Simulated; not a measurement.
**Charge state −3 of Mg_V in LiMgVO4 (Cmcm)**

How does the lattice of LiMgVO4 (Cmcm) respond to Mg_V at charge −3, and which states lie at the filling edge? The model is a cell of 56 host atoms with 1 V taken out and 1 Mg put in.

Method: plane-wave PAW DFT, PBEsol; relaxation and single points of a defect supercell at fixed charge in a uniform background.

## 1. The starting structure

The cell holds 56 atoms: 8 Li, 9 Mg, 7 V and 32 O. Its edges and angles: a = 10.594 Å, b = 8.385 Å, c = 10.248 Å, α = 68.5°, β = 47.4°, γ = 64.1°. It derives from LiMgVO4 (space group Cmcm). Nearest the centre at fractional (0.698, 0.552, 0.448): Mg23 at 0.00 Å, O39 at 1.68 Å, O44 at 1.68 Å, O52 at 1.75 Å, O31 at 1.75 Å, Li7 at 2.64 Å, Li2 at 3.12 Å, Li3 at 3.12 Å. The cell carries charge −3.

The host's dielectric constants go in as inputs: (3.63, 3.69, 3.60) for the electrons alone, (12.15, 8.58, 7.38) with the ions, from a response run on this crystal (DFPT, PBEsol) at that run's own cell.

The cell's shortest repeat is 8.4 Å.

## 2. Geometry, PBEsol

Random displacements of about 0.05 Å break the site symmetry at the start, so that the relaxation can reach a distorted minimum if there is one. Forces are taken at one point at (¼, ¼, ¼). The cell holds 3 electrons more than the neutral one, with a uniform background that keeps it neutral on the whole.

File qm3.relax/input.yaml:

```yaml
crystal:
  lattice:
    - [0.0, 8.5717248, 6.22503206]
    - [5.61714234, 0.0, 6.22503206]
    - [5.61714234, 8.5717248, 0.0]
  atoms:
    - { symbol: Li, position: [0.4561773, 0.2938227, 0.2061773] }
    - { symbol: Li, position: [0.4561773, 0.2938227, 0.7061773] }
    - { symbol: Li, position: [0.9561773, 0.7938227, 0.2061773] }
    - { symbol: Li, position: [0.9561773, 0.7938227, 0.7061773] }
    - { symbol: Li, position: [0.0438227, 0.2061773, 0.2938227] }
    - { symbol: Li, position: [0.0438227, 0.2061773, 0.7938227] }
    - { symbol: Li, position: [0.5438227, 0.7061773, 0.2938227] }
    - { symbol: Li, position: [0.5438227, 0.7061773, 0.7938227] }
    - { symbol: Mg, position: [0.0, 0.5, 0.0] }
    - { symbol: Mg, position: [0.0, 0.5, 0.5] }
    - { symbol: Mg, position: [0.5, 0.0, 0.0] }
    - { symbol: Mg, position: [0.5, 0.0, 0.5] }
    - { symbol: Mg, position: [0.25, 0.75, 0.25] }
    - { symbol: Mg, position: [0.25, 0.75, 0.75] }
    - { symbol: Mg, position: [0.75, 0.25, 0.25] }
    - { symbol: Mg, position: [0.75, 0.25, 0.75] }
    - { symbol: V, position: [0.30234376, 0.44765624, 0.05234376] }
    - { symbol: V, position: [0.30234376, 0.44765624, 0.55234376] }
    - { symbol: V, position: [0.80234376, 0.94765624, 0.05234376] }
    - { symbol: V, position: [0.80234376, 0.94765624, 0.55234376] }
    - { symbol: V, position: [0.19765624, 0.05234376, 0.44765624] }
    - { symbol: V, position: [0.19765624, 0.05234376, 0.94765624] }
    - { symbol: V, position: [0.69765624, 0.55234376, 0.44765624] }
    - { symbol: V, position: [0.69765624, 0.55234376, 0.94765624] }
    - { symbol: O, position: [0.35567399, 0.61446977, 0.38553023] }
    - { symbol: O, position: [0.35567399, 0.61446977, 0.88553023] }
    - { symbol: O, position: [0.85567399, 0.11446977, 0.38553023] }
    - { symbol: O, position: [0.85567399, 0.11446977, 0.88553023] }
    - { symbol: O, position: [0.25754378, 0.99245622, 0.26235582] }
    - { symbol: O, position: [0.25754378, 0.99245622, 0.76235582] }
    - { symbol: O, position: [0.75754378, 0.49245622, 0.26235582] }
    - { symbol: O, position: [0.75754378, 0.49245622, 0.76235582] }
    - { symbol: O, position: [0.24245622, 0.50754378, 0.23764418] }
    - { symbol: O, position: [0.24245622, 0.50754378, 0.73764418] }
    - { symbol: O, position: [0.74245622, 0.00754378, 0.23764418] }
    - { symbol: O, position: [0.74245622, 0.00754378, 0.73764418] }
    - { symbol: O, position: [0.36446977, 0.10567399, 0.39432601] }
    - { symbol: O, position: [0.36446977, 0.10567399, 0.89432601] }
    - { symbol: O, position: [0.86446977, 0.60567399, 0.39432601] }
    - { symbol: O, position: [0.86446977, 0.60567399, 0.89432601] }
    - { symbol: O, position: [0.14432601, 0.88553023, 0.11446977] }
    - { symbol: O, position: [0.14432601, 0.88553023, 0.61446977] }
    - { symbol: O, position: [0.64432601, 0.38553023, 0.11446977] }
    - { symbol: O, position: [0.64432601, 0.38553023, 0.61446977] }
    - { symbol: O, position: [0.48764418, 0.26235582, 0.49245622] }
    - { symbol: O, position: [0.48764418, 0.26235582, 0.99245622] }
    - { symbol: O, position: [0.98764418, 0.76235582, 0.49245622] }
    - { symbol: O, position: [0.98764418, 0.76235582, 0.99245622] }
    - { symbol: O, position: [0.01235582, 0.23764418, 0.00754378] }
    - { symbol: O, position: [0.01235582, 0.23764418, 0.50754378] }
    - { symbol: O, position: [0.51235582, 0.73764418, 0.00754378] }
    - { symbol: O, position: [0.51235582, 0.73764418, 0.50754378] }
    - { symbol: O, position: [0.13553023, 0.39432601, 0.10567399] }
    - { symbol: O, position: [0.13553023, 0.39432601, 0.60567399] }
    - { symbol: O, position: [0.63553023, 0.89432601, 0.10567399] }
    - { symbol: O, position: [0.63553023, 0.89432601, 0.60567399] }
  supercell: [1, 1, 1]
  defects: [{ substitution: { at: 22, symbol: Mg } }]
total_charge: -3
basis:
  ecutwfc: 420
  xc_grid: 2
hamiltonian:
  xc: pbesol
kpoints:
  mp_grid: { grid: [1, 1, 1], shift: [0.25, 0.25, 0.25] }
scf:
  occupations: { method: fixed }
  max_iter: 60
output:
  forces: true
  charged_corrections: { epsilon: [3.63, 3.69, 3.6], static_epsilon: [12.15, 8.58, 7.38] }
relax:
  f_tol: 0.02
  max_steps: 80
  random_displacement: { amplitude: 0.05, seed: 8361 }
checkpoint:
  write: "../qm3.relax.run"
  compress: false
  write_wavefunctions: true
  write_every: 100000
```

Started as:

```sh
dft run input.yaml --threads 4 --pin off --max-ram 7536MiB --backend cpu --events-out ev --progress --plain --runs-dir out
```

Numbers of over 12 decimals in the logs are rounded to 6 here.

The program printed:

```text
[... repeated set-up lines and file paths are left out, and long positions are rounded to six places ...]
Engine: dft, aarch64-unknown-linux-gnu
Pseudopotentials: kind: paw
Pseudopotential: Li, paw, valence charge 3, recommended cutoff 420 eV (normal), Li.paw
Pseudopotential: Mg, paw, valence charge 10, recommended cutoff 420 eV (normal), Mg.paw
Pseudopotential: V, paw, valence charge 13, recommended cutoff 420 eV (normal), V.paw
Pseudopotential: O, paw, valence charge 6, recommended cutoff 420 eV (normal), O.paw
Functional definition: PBEsol
  exchange = pbesol_x
  correlation = pbesol_c
Crystal: 56 atoms, lattice volume = 599.453 Å³
Basis set: ecut = 420 eV, 11639 PW (Γ), exchange–correlation on 144×120×144 points (8 copies of the dense FFT grid, shifted against one another)
Bands: 256, of which v1, the nominal top of the filled ones, is band 200 counted from 1 (199 counted from 0)
Symmetry: 1 space group operations
k-points: 1
Non-local potential: Li, projectors of the file, l = 0: 3, l = 1: 2, l = 2: 1
Non-local potential: Mg, projectors of the file, l = 0: 3, l = 1: 2, l = 2: 1
Non-local potential: V, projectors of the file, l = 0: 3, l = 1: 2, l = 2: 3, l = 3: 1
Non-local potential: O, projectors of the file, l = 0: 2, l = 1: 2, l = 2: 1
PAW form: soft (Blöchl's): semilocal exchange-correlation on the pseudo side does not see the compensation charge
PAW frozen core: Mg, regenerated for the run's functional, and the local potential with it (the file was generated under x = pbe(κ = 0.804, μ = 0.219515), c = pbe(β = 0.066725))
PAW frozen core: V, regenerated for the run's functional, and the local potential with it (the file was generated under x = pbe(κ = 0.804, μ = 0.219515), c = pbe(β = 0.066725))
PAW frozen core: O, regenerated for the run's functional, and the local potential with it (the file was generated under x = pbe(κ = 0.804, μ = 0.219515), c = pbe(β = 0.066725))
PAW one-centre angular grid: Li, 110 points (default); XC on 64 Gauss nodes
PAW one-centre angular grid: Mg, 110 points (default); XC on 64 Gauss nodes
PAW one-centre angular grid: V, 590 points (default); XC on 64 Gauss nodes
PAW one-centre angular grid: O, 110 points (default); XC on 64 Gauss nodes
Initial density: superposition of atomic densities (neutral atoms scaled as one to the charged cell's electrons: chi_scale 0, normalization atom), corrected by the library's trained network
Initial wavefunctions: pseudopotential atomic-orbital guess
Functional: x = pbesol(κ = 0.804, μ = 0.123457), c = pbesol(β = 0.046)
SCF iter   1: F=—  HF=-57009.494510 eV  |F-HF|=—  |Δ(HF+E_count)|=         —  Δρ=3.66e-2  dr2=1.11e1  ethr=1.77e-3  ⟨swp⟩=4.0  Hψ=809  notcnv=0  defer=46
preconditioner: auto → Resta (q_TF=auto, 2.550 Å⁻¹)  ε∞=5.1  [insulator: Δε(μ)=2.519 eV  Ē_g=11.913 eV  n_scr=174 (ndim 8)  ℏωp=24.3 eV  f_vac=0.017  ε∞_Penn≈5.1]
SCF iter   2: F=—  HF=-57007.002723 eV  |F-HF|=—  |Δ(HF+E_count)|=    2.49e0  Δρ=2.15e-2  dr2=2.94e0  ethr=1.77e-3  ⟨swp⟩=2.0  Hψ=376  notcnv=0  defer=45
SCF iter   3: F=—  HF=-57006.730480 eV  |F-HF|=—  |Δ(HF+E_count)|=   2.72e-1  Δρ=1.59e-2  dr2=2.43e0  ethr=7.35e-4  ⟨swp⟩=3.0  Hψ=381  notcnv=0  defer=50
SCF iter   4: F=—  HF=-57006.402929 eV  |F-HF|=—  |Δ(HF+E_count)|=   3.28e-1  Δρ=6.90e-3  dr2=3.57e-1  ethr=6.07e-4  ⟨swp⟩=2.0  Hψ=321  notcnv=0  defer=45
SCF iter   5: F=—  HF=-57006.365968 eV  |F-HF|=—  |Δ(HF+E_count)|=   3.70e-2  Δρ=5.56e-3  dr2=2.66e-1  ethr=8.91e-5  ⟨swp⟩=2.0  Hψ=418  notcnv=0  defer=50
SCF iter   6: F=—  HF=-57006.332539 eV  |F-HF|=—  |Δ(HF+E_count)|=   3.34e-2  Δρ=1.42e-3  dr2=1.59e-2  ethr=6.64e-5  ⟨swp⟩=2.0  Hψ=312  notcnv=0  defer=53
SCF iter   7: F=—  HF=-57006.332594 eV  |F-HF|=—  |Δ(HF+E_count)|=   5.45e-5  Δρ=1.55e-3  dr2=1.97e-2  ethr=3.96e-6  ⟨swp⟩=2.0  Hψ=313  notcnv=0  defer=54
SCF iter   8: F=—  HF=-57006.331172 eV  |F-HF|=—  |Δ(HF+E_count)|=   1.42e-3  Δρ=5.79e-4  dr2=2.06e-3  ethr=3.96e-6  ⟨swp⟩=2.0  Hψ=367  notcnv=0  defer=54
SCF iter   9: F=—  HF=-57006.332125 eV  |F-HF|=—  |Δ(HF+E_count)|=   9.52e-4  Δρ=3.80e-4  dr2=1.01e-3  ethr=5.15e-7  ⟨swp⟩=2.0  Hψ=313  notcnv=0  defer=54
SCF iter  10: F=—  HF=-57006.332093 eV  |F-HF|=—  |Δ(HF+E_count)|=   3.18e-5  Δρ=1.54e-4  dr2=1.80e-4  ethr=2.53e-7  ⟨swp⟩=2.0  Hψ=354  notcnv=0  defer=53
SCF iter  11: F=—  HF=-57006.332100 eV  |F-HF|=—  |Δ(HF+E_count)|=   6.68e-6  Δρ=8.36e-5  dr2=4.77e-5  ethr=4.50e-8  ⟨swp⟩=2.0  Hψ=315  notcnv=0  defer=54
SCF iter  12: F=—  HF=-57006.332104 eV  |F-HF|=—  |Δ(HF+E_count)|=   4.72e-6  Δρ=5.46e-5  dr2=2.10e-5  ethr=1.19e-8  ⟨swp⟩=2.0  Hψ=347  notcnv=0  defer=54
SCF iter  13: F=-57006.332102 eV  HF=-57006.332103 eV  |F-HF|=8.95e-7  |Δ(HF+E_count)|=   1.06e-6  Δρ=2.73e-5  dr2=4.76e-6  ethr=2.50e-9  ⟨swp⟩=4.0  Hψ=718  notcnv=0
SCF 1 converged in 13 iterations: F = -57006.332102 eV  dr2 = 4.76e-6
  greatest PAW one-centre occupation: 1.002 electrons in one spin orbital (limit 2), on the Mg atom at site 22 (counted from 0), in its partial waves of l = 1
relax step   1: F+E_penalty+E_count = -57006.33210246 eV  Δ(F+E_penalty+E_count) = +0.000e0 eV  max|allowed force component| = 6.800e0 eV/Å  Δτ_max = 0.0000 Å  (13 SCF iters, dr2 threshold 1.00e-5 eV, accepted)
[... the SCF cycles and remarks between the steps are left out from here to the last step ...]
relax step   2: F+E_penalty+E_count = -57009.64528999 eV  Δ(F+E_penalty+E_count) = -3.313e0 eV  max|allowed force component| = 3.701e0 eV/Å  Δτ_max = 0.1322 Å  (8 SCF iters, dr2 threshold 1.00e-4 eV, accepted)
relax step   3: F+E_penalty+E_count = -57011.18028594 eV  Δ(F+E_penalty+E_count) = -1.535e0 eV  max|allowed force component| = 6.806e-1 eV/Å  Δτ_max = 0.1948 Å  (8 SCF iters, dr2 threshold 1.00e-4 eV, accepted)
relax step   4: F+E_penalty+E_count = -57011.37912214 eV  Δ(F+E_penalty+E_count) = -1.988e-1 eV  max|allowed force component| = 2.738e-1 eV/Å  Δτ_max = 0.2000 Å  (8 SCF iters, dr2 threshold 2.89e-5 eV, accepted)
relax step   5: F+E_penalty+E_count = -57011.47603474 eV  Δ(F+E_penalty+E_count) = -9.691e-2 eV  max|allowed force component| = 2.588e-1 eV/Å  Δτ_max = 0.1917 Å  (9 SCF iters, dr2 threshold 4.69e-6 eV, accepted)
relax step   6: F+E_penalty+E_count = -57011.55164803 eV  Δ(F+E_penalty+E_count) = -7.561e-2 eV  max|allowed force component| = 3.549e-1 eV/Å  Δτ_max = 0.1951 Å  (8 SCF iters, dr2 threshold 1.08e-5 eV, accepted)
relax step   7: F+E_penalty+E_count = -57011.59350057 eV  Δ(F+E_penalty+E_count) = -4.185e-2 eV  max|allowed force component| = 3.701e-1 eV/Å  Δτ_max = 0.1858 Å  (7 SCF iters, dr2 threshold 1.00e-4 eV, accepted)
relax step   8: F+E_penalty+E_count = -57011.62828579 eV  Δ(F+E_penalty+E_count) = -3.479e-2 eV  max|allowed force component| = 2.457e-1 eV/Å  Δτ_max = 0.1299 Å  (8 SCF iters, dr2 threshold 1.00e-4 eV, accepted)
relax step   9: F+E_penalty+E_count = -57011.63764302 eV  Δ(F+E_penalty+E_count) = -9.357e-3 eV  max|allowed force component| = 3.317e-2 eV/Å  Δτ_max = 0.0616 Å  (7 SCF iters, dr2 threshold 2.66e-5 eV, accepted)
relax step  10: F+E_penalty+E_count = -57011.63799494 eV  Δ(F+E_penalty+E_count) = -3.519e-4 eV  max|allowed force component| = 3.198e-2 eV/Å  Δτ_max = 0.0100 Å  (8 SCF iters, accepted)
relax step  11: F+E_penalty+E_count = -57011.63813537 eV  Δ(F+E_penalty+E_count) = -1.404e-4 eV  max|allowed force component| = 2.049e-2 eV/Å  Δτ_max = 0.0119 Å  (9 SCF iters, accepted)
SCF iter   1: F=—  HF=-57011.637591 eV  |F-HF|=—  |Δ(HF+E_count)|=         —  Δρ=4.65e-4  dr2=1.02e-3  ethr=2.63e-6  ⟨swp⟩=4.0  Hψ=460  notcnv=0  defer=54
SCF iter   2: F=—  HF=-57011.637478 eV  |F-HF|=—  |Δ(HF+E_count)|=   1.13e-4  Δρ=2.49e-4  dr2=2.35e-4  ethr=2.55e-7  ⟨swp⟩=2.0  Hψ=331  notcnv=0  defer=42
SCF iter   3: F=—  HF=-57011.637486 eV  |F-HF|=—  |Δ(HF+E_count)|=   8.21e-6  Δρ=1.40e-4  dr2=1.09e-4  ethr=5.88e-8  ⟨swp⟩=2.0  Hψ=319  notcnv=0  defer=42
SCF iter   4: F=—  HF=-57011.637498 eV  |F-HF|=—  |Δ(HF+E_count)|=   1.22e-5  Δρ=1.29e-4  dr2=1.16e-4  ethr=2.71e-8  ⟨swp⟩=2.0  Hψ=402  notcnv=0  defer=42
SCF iter   5: F=—  HF=-57011.637478 eV  |F-HF|=—  |Δ(HF+E_count)|=   2.04e-5  Δρ=2.43e-5  dr2=2.49e-6  ethr=2.71e-8  ⟨swp⟩=2.0  Hψ=355  notcnv=0  defer=42
SCF iter   6: F=—  HF=-57011.638290 eV  |F-HF|=—  |Δ(HF+E_count)|=   8.13e-4  Δρ=1.48e-5  dr2=1.23e-6  ethr=6.22e-10  ⟨swp⟩=2.0  Hψ=414  notcnv=0  defer=42
SCF iter   7: F=—  HF=-57011.638291 eV  |F-HF|=—  |Δ(HF+E_count)|=   1.05e-7  Δρ=5.87e-6  dr2=2.16e-7  ethr=3.08e-10  ⟨swp⟩=2.0  Hψ=393  notcnv=0  defer=42
SCF iter   8: F=-57011.638291 eV  HF=-57011.638291 eV  |F-HF|=3.50e-8  |Δ(HF+E_count)|=   2.02e-8  Δρ=3.65e-6  dr2=8.21e-8  ethr=2.50e-11  ⟨swp⟩=4.0  Hψ=751  notcnv=0
SCF 12 converged in 8 iterations: F = -57011.638291 eV  dr2 = 8.21e-8
relax step  12: F+E_penalty+E_count = -57011.63829053 eV  Δ(F+E_penalty+E_count) = -1.552e-4 eV  max|allowed force component| = 1.117e-2 eV/Å  Δτ_max = 0.0122 Å  (8 SCF iters, accepted)
NSCF: frozen V_eff on 1 k-points
the band table was solved once a step of the walk had ended and its energy, with any forces and stress, was formed, with the checks that follow a solve (1051 applications of the Hamiltonian). They found nothing against the state; [...]
SCF converged after 8 iterations
Free energy (F): -57011.638291 eV
Harris-Foulkes:  -57011.638291 eV  (|F-HF|=3.50e-8)
Internal energy: -57011.638291 eV  (E = F + TS)
E sigma→0 (E₀):  -57011.638291 eV
Fermi energy:    6.509794 eV
--- Per-component energies (eV) ---
  E_band       = -5891.504698
  E_kinetic    = 8880.393734
  E_local      = -36502.467712  (includes V_loc(G=0)·N_el)
  E_nonlocal   = 1807.943674
  E_hartree    = 13695.912175
  E_xc         = -3620.334750
  E_vxc        = -4642.312021  (∫ρ·V_xc dr)
  E_paw        = -15151.467084  (= ΣΔE_a)
  E_vpaw       = -2826.965838  (= ΣTr[D̂ρ^β])
  E_aug_tail   = 0.081010  (compensation charges beyond the density's cutoff)
  E_ewald      = -26124.406066
  E_core_change = 2.706727  (= ΣΔE_core)
  E_smearing   = -0.000000  (= −TS)
  E_closure    = -0.000000  (closes the sum)
  E_deformation_potential = -46.394960  (in the stress; not in F)
  Σ components = -57011.638291   (vs F -57011.638291, Δ=0.00e0)
--- Forces (eV/Å), atoms counted from 1 ---
  atom   1  Li    -0.00142535    -0.00009254    -0.00077123
  atom   2  Li     0.00010983     0.00026841    -0.00067755
  atom   3  Li    -0.00177582    -0.00000234    -0.00088297
  [... 1 atom left out ...]
  atom   5  Li    -0.00067578     0.00086998     0.00246172
  [... 1 atom left out ...]
  atom   7  Li     0.00294731    -0.00034082     0.00084382
  atom   8  Li    -0.00167572    -0.00021067    -0.00329475
  [... 14 atoms left out ...]
  atom  23  Mg     0.00557796    -0.00003550    -0.00033899
  [... 7 atoms left out ...]
  atom  31  O     -0.00083528    -0.00116621    -0.00175328
  [... 7 atoms left out ...]
  atom  39  O      0.00171896     0.00039001     0.00068385
  [... 4 atoms left out ...]
  atom  44  O     -0.00131201    -0.00082960    -0.00038799
  [... 7 atoms left out ...]
  atom  52  O     -0.00006289     0.00201468    -0.00040863
  [... 4 atoms left out ...]
  max |Σ_I F_I| component: 2.61e-5 eV/Å
--- Charged-cell corrections in eV (Makov–Payne, q = -3.000 e, ε = [12.150, 8.580, 7.380]) ---
  F (periodic)     = -57011.638291  (uncorrected; the corrections below are reported, never added to it)
  E_corr1          = +2.400699  (monopole, q²α_M/2ε̄L, of the cell on which ε is isotropic)
  F Makov-Payne    = -57009.237592  (F + E_corr1; no measured alignment; for a localised charge, not one spread in a band: unchecked)
  no potential alignment in this run, which stands beside a crystal: run the host's input off dft write-host-input, and read the two finished runs by dft place-levels (neither reads a slab, a wire or a sheet, whose cell leaves a vacuum)
--- Band table (eV) ---
  k-point 0: bands = ["-67.2009", "-67.1986", "-66.8073", "-66.8057", [... 248 left out ...] "15.5614", "15.6758", "15.9758", "16.0133"]
--- Relaxed structure (12 steps of the walk, 12 accepted, 0 SCFs on fresh bases) ---
  F+E_penalty+E_count = -57011.63829053 eV   max|allowed force component| = 1.117e-2 eV/Å
  atoms:
    - { symbol: Li, position: [0.455585, 0.293964, 0.205032] }
    - { symbol: Li, position: [0.470183, 0.296713, 0.702198] }
    - { symbol: Li, position: [0.953848, 0.780344, 0.218248] }
    [... 1 atom left out ...]
    - { symbol: Li, position: [-0.059347, 0.308107, 0.362924] }
    [... 1 atom left out ...]
    - { symbol: Li, position: [0.546550, 0.702377, 0.297003] }
    - { symbol: Li, position: [0.611588, 0.635807, 0.691729] }
    [... 14 atoms left out ...]
    - { symbol: Mg, position: [0.690204, 0.560532, 0.438586] }
    [... 7 atoms left out ...]
    - { symbol: O, position: [0.758101, 0.491339, 0.238650] }
    [... 7 atoms left out ...]
    - { symbol: O, position: [0.877172, 0.602830, 0.395825] }
    [... 4 atoms left out ...]
    - { symbol: O, position: [0.647591, 0.373889, 0.625725] }
    [... 7 atoms left out ...]
    - { symbol: O, position: [0.488969, 0.760426, 0.508212] }
    [... 4 atoms left out ...]
```

Run time: 96 s. Hardware: 4 threads of Arm Neoverse V1, shared host; peak memory 1.3 GiB.

Relaxation path:

| step | energy less that of the first step (eV) | largest force component (eV/Å) |
| --- | --- | --- |
| 1 | 0.0000 | 6.8000 |
| 2 | -3.3132 | 3.7012 |
| 3 | -4.8482 | 0.6806 |
| 4 | -5.0470 | 0.2738 |
| 5 | -5.1439 | 0.2588 |
| 6 | -5.2195 | 0.3549 |
| 7 | -5.2614 | 0.3701 |
| 8 | -5.2962 | 0.2457 |
| 9 | -5.3055 | 0.0332 |
| 10 | -5.3059 | 0.0320 |
| 11 | -5.3060 | 0.0205 |
| 12 | -5.3062 | 0.0112 |

The atoms that moved most (Å, from the sites as typed, ahead of the random displacement, the mean shift of all atoms taken out):

| atom | dx | dy | dz | length |
| --- | --- | --- | --- | --- |
| Li5 | 0.965 | -0.287 | -0.004 | 1.007 |
| Li8 | -0.964 | -0.290 | -0.012 | 1.007 |
| O31 | -0.135 | -0.194 | 0.000 | 0.236 |
| O52 | 0.136 | -0.190 | 0.000 | 0.234 |
| O39 | -0.003 | 0.126 | 0.065 | 0.142 |
| Li2 | -0.001 | 0.091 | 0.109 | 0.142 |
| O44 | 0.003 | 0.129 | -0.048 | 0.138 |
| Mg23 | 0.000 | -0.137 | 0.008 | 0.137 |

The largest force component ends at 0.0112 eV/Å, within the tolerance of 0.02 eV/Å. The energy fell by 5.31 eV, counted from the randomly displaced start.

Neighbours of Mg23 at the end:

| atom | distance (Å) |
| --- | --- |
| O52 | 1.888 |
| O39 | 1.888 |
| O31 | 1.888 |
| O44 | 1.890 |
| Li5 | 2.375 |
| Li8 | 2.375 |
| Li7 | 2.445 |
| Li3 | 3.032 |
| Li2 | 3.035 |

[end of part 1 of 2]

[Logs are printed without paths, hosts, clocks, repeated set-up lines and the standing remarks that a program may print on its own settings, such as how far it seeks lower states.]

[Hosts, paths, dates, database ids (printed as entryN), source tags and the programs' standing remarks are cut or masked in the printed files.]

[A defect's name tells the site on which it was built; relaxed atoms can leave that site.]

[For some hosts the program warned that the k-mesh of the response run may be too coarse for force constants and the static dielectric constant; such warnings are not shown here.]
